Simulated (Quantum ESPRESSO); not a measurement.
**SrCuO2: which magnetic order is lowest**

Does SrCuO2 prefer parallel or opposed moments, or none?

Main program and level: Quantum ESPRESSO 7.5; PBE with U = 6 eV on Cu d (ortho-atomic projectors); plane waves with GBRV 1.5 PBE potentials, no spin-orbit coupling.

## (1) Set-up

It takes space group Cmcm (No. 63, orthorhombic). Conventional cell: a = 3.565 Å, b = 16.326 Å, c = 3.921 Å, α = 90.00°, β = 90.00°, γ = 90.00°. Sr has 7 O at 2.50 to 2.65 Å nearest. Cu has 4 O at 1.89 to 1.96 Å nearest. Nearest to O lie 3 Cu at 1.89 to 1.96 Å and 2 Sr at 2.57 Å. Nearest to O lie 1 Cu at 1.91 Å and 5 Sr at 2.50 to 2.65 Å. Farther neighbours and most contacts between anions are not listed.

The cell comes from the Crystallography Open Database.

## (2) Run 1 (ferro ++)

The signs are those of the starting moments on the seeded atoms, the atoms that are given a moment.

pw.in reads:

```
&CONTROL
  calculation = 'scf'
  prefix = 'pwscf'
  outdir = './tmp'
  pseudo_dir = './pseudo'
  disk_io = 'nowf'
/
&SYSTEM
  ibrav = 0
  celldm(1) = 8
  nat = 8
  ntyp = 3
  ecutwfc = 40
  ecutrho = 280
  nbnd = 55
  occupations = 'smearing'
  smearing = 'fd'
  degauss = 0.00367493
  nspin = 2
  starting_magnetization(1) = 0
  starting_magnetization(2) = 0.0526
  starting_magnetization(3) = 0
/
&ELECTRONS
  conv_thr = 1.6d-08
  electron_maxstep = 150
  mixing_beta = 0.3
/
ATOMIC_SPECIES
Sr     87.6200 sr_pbe_v1.uspp.F.UPF
Cu     63.5460 cu_pbe_v1.2.uspp.F.UPF
O      15.9990 o_pbe_v1.2.uspp.F.UPF
CELL_PARAMETERS alat
   0.4210546021432   -1.9282281133362    0.0000000000000
   0.4210546021432    1.9282281133362    0.0000000000000
   0.0000000000000    0.0000000000000    0.9262020168322
ATOMIC_POSITIONS crystal
Sr      0.6686000000    0.3314000000    0.2500000000
Sr      0.3314000000    0.6686000000    0.7500000000
Cu      0.9390000000    0.0610000000    0.2500000000
Cu      0.0610000000    0.9390000000    0.7500000000
O       0.0550000000    0.9450000000    0.2500000000
O       0.9450000000    0.0550000000    0.7500000000
O       0.8220000000    0.1780000000    0.2500000000
O       0.1780000000    0.8220000000    0.7500000000
K_POINTS automatic
8 8 8 0 0 0
HUBBARD {ortho-atomic}
U Cu-3d 6.0000
```

Command:

```sh
> OMP_NUM_THREADS=1 mpirun -n 4 pw.x -nk 4 -in pw.in > pw.out
```

The log of the run:

```text
Program PWSCF v.7.5 starts

     Message from routine setup:
     using ibrav=0 with symmetry is DISCOURAGED, use correct ibrav instead

     K-points division:     npool     =       4
     Subspace diagonalization in iterative solution of the eigenvalue problem:

     G-vector sticks info
     --------------------
     sticks:   dense  smooth     PW     G-vecs:    dense   smooth      PW
     Sum        2307    1323    443                60869    26311    5143

     Using Slab Decomposition

     bravais-lattice index     =            0
     lattice parameter (alat)  =       8.0000  a.u.
     unit-cell volume          =     770.0209 (a.u.)^3
     number of atoms/cell      =            8
     number of atomic types    =            3
     number of electrons       =        82.00
     number of Kohn-Sham states=           55
     kinetic-energy cutoff     =      40.0000  Ry
     charge density cutoff     =     280.0000  Ry
     scf convergence threshold =      1.6E-08
     mixing beta               =       0.3000
     number of iterations used =            8  plain     mixing
     Exchange-correlation= SLA  PW   PBE  PBE
                           (   1   4   3   4   0   0   0)
     Hubbard projectors: ortho-atomic
     Hubbard parameters of DFT+U (Dudarev formulation) in eV:
     U(Cu-3d) =  6.0000

     Internal variables: lda_plus_u =T, lda_plus_u_kind = 0

     Internal variables: orbital_resolved =F, hub_pot_fix =F, apply_U = F

     celldm(1)=   8.000000  celldm(2)=   0.000000  celldm(3)=   0.000000
     celldm(4)=   0.000000  celldm(5)=   0.000000  celldm(6)=   0.000000

     crystal axes: (cart. coord. in units of alat)
               a(1) = (   0.421055  -1.928228   0.000000 )
               a(2) = (   0.421055   1.928228   0.000000 )
               a(3) = (   0.000000   0.000000   0.926202 )

     reciprocal axes: (cart. coord. in units 2 pi/alat)
               b(1) = (  1.187494 -0.259305  0.000000 )
               b(2) = (  1.187494  0.259305 -0.000000 )
               b(3) = ( -0.000000  0.000000  1.079678 )

     PseudoPot. # 1 for Sr read from file:
     sr_pbe_v1.uspp.F.UPF
     Pseudo is Ultrasoft + core correction, Zval = 10.0
     Generated by new atomic code, or converted to UPF format
     Using radial grid of  883 points,  6 beta functions with:
                l(1) =   0
                l(2) =   0
                l(3) =   1
                l(4) =   1
                l(5) =   2
                l(6) =   2
     Q(r) pseudized with  6 coefficients,  rinner =    1.400   1.400   1.400
                                                       1.400   1.400

     PseudoPot. # 2 for Cu read from file:
     cu_pbe_v1.2.uspp.F.UPF
     Pseudo is Ultrasoft + core correction, Zval = 19.0
     Generated by new atomic code, or converted to UPF format
     Using radial grid of  867 points,  6 beta functions with:
                l(1) =   0
                l(2) =   0
                l(3) =   1
                l(4) =   1
                l(5) =   2
                l(6) =   2
     Q(r) pseudized with  8 coefficients,  rinner =    1.150   1.150   1.150
                                                       1.150   1.150

     PseudoPot. # 3 for O  read from file:
     o_pbe_v1.2.uspp.F.UPF
     Pseudo is Ultrasoft + core correction, Zval =  6.0
     Generated by new atomic code, or converted to UPF format
     Using radial grid of  737 points,  5 beta functions with:
                l(1) =   0
                l(2) =   0
                l(3) =   1
                l(4) =   1
                l(5) =   2
     Q(r) pseudized with  8 coefficients,  rinner =    0.900   0.900   0.900
                                                       0.900   0.900

     atomic species   valence    mass     pseudopotential
     Sr               10.00    87.62000     Sr( 1.00)
     Cu               19.00    63.54600     Cu( 1.00)
     O                 6.00    15.99900     O ( 1.00)

     Starting magnetic structure
     atomic species   magnetization
     Sr              0.000
     Cu              0.053
     O               0.000

      8 Sym. Ops., with inversion, found ( 4 have fractional translation)

   Cartesian axes

     site n.     atom                  positions (alat units)
         1        Sr     tau(   1) = (   0.4210546  -0.6501985   0.2315505  )
         2        Sr     tau(   2) = (   0.4210546   0.6501985   0.6946515  )
         3        Cu     tau(   3) = (   0.4210546  -1.6929843   0.2315505  )
         4        Cu     tau(   4) = (   0.4210546   1.6929843   0.6946515  )
         5        O      tau(   5) = (   0.4210546   1.7161230   0.2315505  )
         6        O      tau(   6) = (   0.4210546  -1.7161230   0.6946515  )
         7        O      tau(   7) = (   0.4210546  -1.2417789   0.2315505  )
         8        O      tau(   8) = (   0.4210546   1.2417789   0.6946515  )

     number of k points=   105  Fermi-Dirac smearing, width (Ry)=  0.0037

     Number of k-points >= 100: set verbosity='high' to print them.

     Dense  grid:    60869 G-vectors     FFT dimensions: (  90,  90,  40)

     Smooth grid:    26311 G-vectors     FFT dimensions: (  64,  64,  30)

     Check: negative core charge=   -0.000002
     Generating pointlists ...
     new r_m :   0.2440 (alat units)  1.9522 (a.u.) for type    1
     new r_m :   0.1845 (alat units)  1.4763 (a.u.) for type    2
     new r_m :   0.1845 (alat units)  1.4763 (a.u.) for type    3

     Initial potential from superposition of free atoms

     starting charge      79.9327, renormalised to      82.0000

     negative rho (up, down):  6.462E-02 6.463E-02

     STARTING HUBBARD OCCUPATIONS:

     =================== HUBBARD OCCUPATIONS ===================
     ------------------------ ATOM    3 ------------------------
     Tr[ns(  3)] (up, down, total) =   5.00000  3.00000  8.00000
     Atomic magnetic moment for atom   3 =   2.00000
     [... lines left out ...]
     ------------------------ ATOM    4 ------------------------
     Tr[ns(  4)] (up, down, total) =   5.00000  3.00000  8.00000
     Atomic magnetic moment for atom   4 =   2.00000
     [... lines left out ...]
     Number of occupied Hubbard levels =   16.0000

     Atomic wfc used for Hubbard projectors are orthogonalized

     Starting wfcs are   68 randomized atomic wfcs

     Self-consistent Calculation

     iteration #  1     ecut=    40.00 Ry     beta= 0.30
     Davidson diagonalization with overlap
     ethr =  1.00E-02,  avg # of iterations =  3.0

     =================== HUBBARD OCCUPATIONS ===================
     ------------------------ ATOM    3 ------------------------
     Tr[ns(  3)] (up, down, total) =   4.89347  4.37522  9.26869
     Atomic magnetic moment for atom   3 =   0.51825
     [... lines left out ...]
     ------------------------ ATOM    4 ------------------------
     Tr[ns(  4)] (up, down, total) =   4.89347  4.37522  9.26869
     Atomic magnetic moment for atom   4 =   0.51825
     [... lines left out ...]
     Number of occupied Hubbard levels =   18.5374

     negative rho (up, down):  6.402E-02 6.400E-02

     total energy              =   -1076.98427601 Ry
     estimated scf accuracy    <       1.68615664 Ry

     total magnetization       =     1.55 Bohr mag/cell
     absolute magnetization    =     1.73 Bohr mag/cell

     iteration #  2     ecut=    40.00 Ry     beta= 0.30
     Davidson diagonalization with overlap
     ethr =  2.06E-03,  avg # of iterations =  2.4

     negative rho (up, down):  6.411E-02 6.408E-02

     total energy              =   -1077.20292619 Ry
     estimated scf accuracy    <       0.23753138 Ry

     total magnetization       =     1.27 Bohr mag/cell
     absolute magnetization    =     1.37 Bohr mag/cell

     iteration #  3     ecut=    40.00 Ry     beta= 0.30
     Davidson diagonalization with overlap
     ethr =  2.90E-04,  avg # of iterations =  5.9

     negative rho (up, down):  6.447E-02 6.444E-02

     total energy              =   -1077.22075085 Ry
     estimated scf accuracy    <       0.06878173 Ry

     total magnetization       =     1.29 Bohr mag/cell
     absolute magnetization    =     1.38 Bohr mag/cell

     [... further iterations left out ...]

     iteration # 20     ecut=    40.00 Ry     beta= 0.30
     Davidson diagonalization with overlap
     ethr =  3.36E-09,  avg # of iterations =  2.7

     negative rho (up, down):  6.575E-02 6.574E-02

     total energy              =   -1077.22312900 Ry
     estimated scf accuracy    <       0.00000017 Ry

     total magnetization       =     0.85 Bohr mag/cell
     absolute magnetization    =     0.93 Bohr mag/cell

     iteration # 21     ecut=    40.00 Ry     beta= 0.30
     Davidson diagonalization with overlap
     ethr =  2.05E-10,  avg # of iterations =  4.0

     negative rho (up, down):  6.575E-02 6.574E-02

     total energy              =   -1077.22312974 Ry
     estimated scf accuracy    <       0.00000002 Ry

     total magnetization       =     0.84 Bohr mag/cell
     absolute magnetization    =     0.92 Bohr mag/cell

     iteration # 22     ecut=    40.00 Ry     beta= 0.30
     Davidson diagonalization with overlap
     ethr =  2.82E-11,  avg # of iterations =  4.0

     negative rho (up, down):  6.575E-02 6.574E-02

     total energy              =   -1077.22312990 Ry
     estimated scf accuracy    <       0.00000002 Ry

     total magnetization       =     0.85 Bohr mag/cell
     absolute magnetization    =     0.93 Bohr mag/cell

     iteration # 23     ecut=    40.00 Ry     beta= 0.30
     Davidson diagonalization with overlap
     ethr =  2.04E-11,  avg # of iterations =  3.2

     negative rho (up, down):  6.575E-02 6.574E-02

     Magnetic moment per site  (integrated on atomic sphere of radius R)
     atom   1 (R=0.244)  charge=  7.1594  magn=  0.0013
     atom   2 (R=0.244)  charge=  7.1594  magn=  0.0013
     atom   3 (R=0.185)  charge= 16.3495  magn=  0.3076
     atom   4 (R=0.185)  charge= 16.3495  magn=  0.3076
     atom   5 (R=0.185)  charge=  5.2031  magn=  0.0822
     atom   6 (R=0.185)  charge=  5.2031  magn=  0.0822
     atom   7 (R=0.185)  charge=  5.1792  magn=  0.0260
     atom   8 (R=0.185)  charge=  5.1792  magn=  0.0260

     End of self-consistent calculation

     =================== HUBBARD OCCUPATIONS ===================
     ------------------------ ATOM    3 ------------------------
     Tr[ns(  3)] (up, down, total) =   4.80658  4.50904  9.31562
     Atomic magnetic moment for atom   3 =   0.29753
     [... lines left out ...]
     ------------------------ ATOM    4 ------------------------
     Tr[ns(  4)] (up, down, total) =   4.80658  4.50904  9.31562
     Atomic magnetic moment for atom   4 =   0.29753
     [... lines left out ...]
     Number of occupied Hubbard levels =   18.6312

     Number of k-points >= 100: set verbosity='high' to print the bands.

     the Fermi energy is     9.6322 ev

!    total energy              =   -1077.22313000 Ry
     estimated scf accuracy    <          1.2E-09 Ry
     smearing contrib. (-TS)   =      -0.00135303 Ry
     internal energy E=F+TS    =   -1077.22177696 Ry

     The total energy is F=E-TS. E is the sum of the following terms:
     one-electron contribution =    -921.29865523 Ry
     hartree contribution      =     502.69882858 Ry
     xc contribution           =    -143.78629647 Ry
     ewald contribution        =    -515.06155754 Ry
     Hubbard energy            =       0.22590370 Ry

     total magnetization       =     0.85 Bohr mag/cell
     absolute magnetization    =     0.92 Bohr mag/cell

     convergence has been achieved in  23 iterations

=------------------------------------------------------------------------------=
   JOB DONE.
=------------------------------------------------------------------------------=
```

The job ended after 5 min (4 MPI ranks of AMD EPYC 9R45, shared host; peak memory 1.3 GiB; 20 min of CPU time).

Spin moment in the atom's sphere by atom:

| atom | spin moment in the atom's sphere (μB) |
| --- | --- |
| Sr1 | 0.001 |
| Sr2 | 0.001 |
| Cu3 | 0.308 |
| Cu4 | 0.308 |
| O5 | 0.082 |
| O6 | 0.082 |
| O7 | 0.026 |
| O8 | 0.026 |

This step gave:

| Quantity | Value |
| --- | --- |
| smearing term TS | 0.01841 eV |
| magnetization | 0.846 μB |
| absolute magnetization | 0.925 μB |
| final state | ferromagnetic |

(Continued in part 2 of 2.)

[Logs and program files are shortened in this print: banners, set-up blocks, solver, clock and traceback lines can be left out without a mark of their own.]

[Logs are printed without paths, hosts, clocks, repeated set-up lines and the standing remarks that a program may print on its own settings, such as how far it seeks lower states.]

[Hosts, paths, dates, database ids (printed as entryN), source tags and the programs' standing remarks are cut or masked in the printed files.]

[Where a cell is said to come from a database of computed structures, the database is the Materials Project.]
